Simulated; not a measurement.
WS2 sheet (P-6m2):

```xyz
3
Lattice="3.1874 0.0000 0.0000 -1.5937 2.7603 0.0000 0.0000 0.0000 18.1400" Properties=species:S:1:pos:R:3 pbc="T T T"
W     0.0000    0.0000    9.0700
S     1.5937    0.9201    7.4988
S     1.5937    0.9201   10.6412
```

How large are the leading components of χ(2) far below the gap, by density functional theory with PBE, without spin-orbit coupling?

By program:

```csv
component,"unnamed code, PBE, with local fields (nm·pm/V)"
xxy,19.8
yyy,19.8
```

Sizes are given without sign. The space group P-6m2 has no centre of inversion. A semilocal gap that is too small makes χ(2) too large.

Note: cells built here by substitution need not match a known phase.

What the underlying runs cost (PBE, WS2, 3 atoms, cutoff 420 eV), all on 4 threads of Arm Neoverse V2, shared host:

| run | k-mesh | wall time |
| --- | --- | --- |
| cell relaxation | 9×9×1 | 8.1 s |
| SCF and bands | 10×10×1 | 3.8 s |
| dielectric response | 10×10×1 | 7.2 min |

[Logs are printed without paths, hosts, clocks, repeated set-up lines and the standing remarks that a program may print on its own settings, such as how far it seeks lower states.]
